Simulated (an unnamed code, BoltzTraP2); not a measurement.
Below: the electronic bands of GaN, space group P6_3mc.

Computed with the unnamed code: DFT PBEsol, scalar-relativistic, plane waves, PAW. Settings: cutoff 420 eV, 12×12×6 k-mesh, Gaussian occupations, smearing width 0.01 eV, band mesh 24×24×12. Semilocal functionals usually give gaps that are too small, and light masses that are too light along with them. Spin–orbit coupling is left out, which can shift and split bands of the heavier elements.

The database entry behind the starting cell differs from later determinations by our own check (about 0.3 % short, ideal inner coordinate), so it need not match the best structure at ambient conditions.

The electronic bands at the labelled points (eV, zero at the Fermi level of the run; v1 is the highest filled band, c1 the lowest empty one):

| point | v4 | v3 | v2 | v1 | c1 | c2 | c3 |
| --- | --- | --- | --- | --- | --- | --- | --- |
| Γ | -2.02 | -0.99 | -0.96 | -0.96 | 0.96 | 3.25 | 8.21 |
| halfway | -3.85 | -3.00 | -1.68 | -1.47 | 3.32 | 4.92 | 6.36 |
| M | -5.25 | -3.77 | -3.22 | -1.98 | 3.98 | 4.58 | 5.02 |
| halfway | -5.28 | -4.57 | -3.38 | -2.88 | 4.55 | 5.58 | 5.66 |
| K | -6.37 | -4.00 | -4.00 | -3.74 | 4.07 | 6.88 | 6.88 |
| halfway | -4.68 | -3.41 | -2.01 | -1.87 | 3.98 | 5.90 | 6.24 |
| Γ | -2.02 | -0.99 | -0.96 | -0.96 | 0.96 | 3.25 | 8.21 |
| halfway | -1.88 | -1.88 | -1.12 | -1.12 | 2.16 | 3.36 | 7.81 |
| A | -1.50 | -1.50 | -1.50 | -1.50 | 3.27 | 3.27 | 7.46 |
| halfway | -3.07 | -3.07 | -2.28 | -2.28 | 4.23 | 4.23 | 6.65 |
| L | -2.95 | -2.95 | -2.88 | -2.88 | 3.37 | 3.37 | 6.78 |
| halfway | -4.24 | -4.24 | -2.56 | -2.56 | 4.34 | 4.34 | 7.12 |
| H | -5.26 | -5.26 | -2.45 | -2.45 | 5.44 | 5.44 | 6.27 |
| halfway | -3.12 | -3.12 | -2.81 | -2.81 | 4.67 | 4.67 | 6.67 |
| A | -1.50 | -1.50 | -1.50 | -1.50 | 3.27 | 3.27 | 7.46 |
| jump to L | -2.95 | -2.95 | -2.88 | -2.88 | 3.37 | 3.37 | 6.78 |
| halfway | -4.30 | -3.54 | -2.68 | -2.28 | 3.28 | 4.03 | 6.59 |
| M | -5.25 | -3.77 | -3.22 | -1.98 | 3.98 | 4.58 | 5.02 |
| jump to H | -5.26 | -5.26 | -2.45 | -2.45 | 5.44 | 5.44 | 6.27 |
| halfway | -6.07 | -4.26 | -3.18 | -3.18 | 4.83 | 6.23 | 6.23 |
| K | -6.37 | -4.00 | -4.00 | -3.74 | 4.07 | 6.88 | 6.88 |

The electronic bands as a text plot (rows in eV, shown from -8.1 to 5.0 only):

```
    4.7 |  +++++++++   +++                   +   +++++         +
    4.2 | +   ++++  +++   + +       ++++    +         +   +++   +
    3.6 |+   +               +   +++    ++++           + + +
    3.1 |   +              +  +++ +                     +++
    2.5 |  +                     +
    2.0 | +                 +   +
    1.4 |+                   + +
    0.9 |                     +
    0.4 |
   -0.2 |
   -0.7 |*                   ***
   -1.3 |****              *** ****                     *
   -1.8 |*  ******        *   ********                **   **
   -2.4 |***  *   *     **  **      * **    ******   **  **  *
   -2.9 | ***  *   *   *   **    *   *******      ****    *** *
   -3.5 |    **********   ***                     *      ***   *
   -4.0 |  **   **   *  ** *      *         *               *  **
   -4.6 |    *    *** *   *        *         *   *     ** *   *
   -5.1 |   * ******   *  *         **        ***    **    ***
   -5.7 |    *      * * **        *   *            **        **
   -6.2 |     **********               *          *         *  **
   -6.8 |    *      * ****       *      *        *        **  **
   -7.3 |   * ******      **    *        *  *****        *  **
   -7.9 |***                ****          **             ***
         Γ      M    K        Γ   A       L    H       A|L M|H  K
```

**Question.** What does this show?

The 36 valence electrons fill 18 bands exactly, which allows a gap. The path shows a direct gap of 1.92 eV (valence top at Γ, conduction bottom at Γ).

Measured cost of this study's runs, whether or not they are used above (GaN, 4 atoms), all on 4 threads of Arm Neoverse V2, shared host:

| program | run | level | k-mesh | cutoff | dense mesh | runs | wall time |
| --- | --- | --- | --- | --- | --- | --- | --- |
| unnamed code | SCF | PBEsol | 6×6×4 | 420 eV | – | 1 | 0.65 s |
| unnamed code | relaxation of atoms | PBEsol | 12×12×6 | 420 eV | – | 2 | 6.2 to 8 s each |
| unnamed code | SCF, dense-mesh levels and bands, from a saved state | PBEsol | 12×12×6 | 420 eV | 24×24×12 | 1 | 11 s |
| unnamed code | SCF and states at listed k-points, from a saved state | PBEsol | 12×12×6 | 420 eV | – | 1 | 4.6 s |
| BoltzTraP2 | BoltzTraP2 interpolation and integration | PBEsol | – | – | 24×24×12 | 1 | 5 s |
| unnamed code | relaxation of atoms and states at listed k-points | PBEsol | 9×9×4 | 420 eV | – | 6 | 1.5 to 8.6 s each |
| unnamed code | DFPT phonons | PBEsol | 12×12×6 | 420 eV | – | 1 | 89 s |
| unnamed code | SCF | PBE, spin-orbit | 12×12×6 | 420 eV | – | 1 | 11 s |
| unnamed code | SCF, dense-mesh levels and bands, from a saved state | PBE, spin-orbit | 12×12×6 | 420 eV | 18×18×10 | 1 | 41 s |
| unnamed code | SCF and states at listed k-points, from a saved state | PBE, spin-orbit | 12×12×6 | 420 eV | – | 1 | 23 s |
| BoltzTraP2 | BoltzTraP2 interpolation and integration | PBE, spin-orbit | – | – | 18×18×10 | 1 | 5.3 s |
| unnamed code | SCF | BLYP | 12×12×6 | 420 eV | – | 1 | 2.1 s |
| unnamed code | SCF (altered settings) | BLYP | 12×12×6 | 420 eV | – | 1 | 1.6 s |
| unnamed code | SCF, dense-mesh levels and bands, from a saved state | BLYP | 12×12×6 | 420 eV | 24×24×12 | 1 | 10 s |
| unnamed code | SCF and states at listed k-points, from a saved state | BLYP | 12×12×6 | 420 eV | – | 1 | 4 s |
| BoltzTraP2 | BoltzTraP2 interpolation and integration | BLYP | – | – | 24×24×12 | 1 | 6.3 s |
| unnamed code | SCF | – | 12×12×6 | 500 eV | – | 1 | 4.8 s |
| unnamed code | SCF, dense-mesh levels and bands, from a saved state | – | 12×12×6 | 500 eV | 18×18×10 | 1 | 13 s |
| unnamed code | SCF and states at listed k-points, from a saved state | – | 12×12×6 | 500 eV | – | 1 | 7.1 s |
| BoltzTraP2 | BoltzTraP2 interpolation and integration | – | – | – | 18×18×10 | 1 | 4.6 s |
| unnamed code | SCF | r2SCAN | 12×12×6 | 500 eV | – | 1 | 4.8 s |
| unnamed code | SCF, dense-mesh levels and bands, from a saved state | r2SCAN | 12×12×6 | 500 eV | 18×18×10 | 1 | 12 s |
| unnamed code | SCF and states at listed k-points, from a saved state | r2SCAN | 12×12×6 | 500 eV | – | 1 | 7.3 s |
| BoltzTraP2 | BoltzTraP2 interpolation and integration | r2SCAN | – | – | 18×18×10 | 1 | 4.3 s |
| unnamed code | SCF | PBE | 12×12×6 | 420 eV | – | 1 | 2 s |
| unnamed code | SCF, dense-mesh levels and bands, from a saved state | PBE | 12×12×6 | 420 eV | 24×24×12 | 1 | 12 s |
| unnamed code | SCF and states at listed k-points, from a saved state | PBE | 12×12×6 | 420 eV | – | 1 | 4.1 s |
| BoltzTraP2 | BoltzTraP2 interpolation and integration | PBE | – | – | 24×24×12 | 1 | 5.2 s |
| unnamed code | SCF | LDA | 12×12×6 | 420 eV | – | 1 | 2.1 s |
| unnamed code | SCF (altered settings) | LDA | 12×12×6 | 420 eV | – | 1 | 1.9 s |
| unnamed code | SCF, dense-mesh levels and bands, from a saved state | LDA | 12×12×6 | 420 eV | 24×24×12 | 1 | 11 s |
| unnamed code | SCF and states at listed k-points, from a saved state | LDA | 12×12×6 | 420 eV | – | 1 | 3.9 s |
| BoltzTraP2 | BoltzTraP2 interpolation and integration | LDA | – | – | 24×24×12 | 1 | 5.2 s |

[Launcher and loader lines and one remark on files are left out of these logs.]

[Logs are printed without paths, hosts, clocks, repeated set-up lines and the standing remarks that a program may print on its own settings, such as how far it seeks lower states.]

[Hosts, paths, dates, database ids (printed as entryN), source tags and the programs' standing remarks are cut or masked in the printed files.]
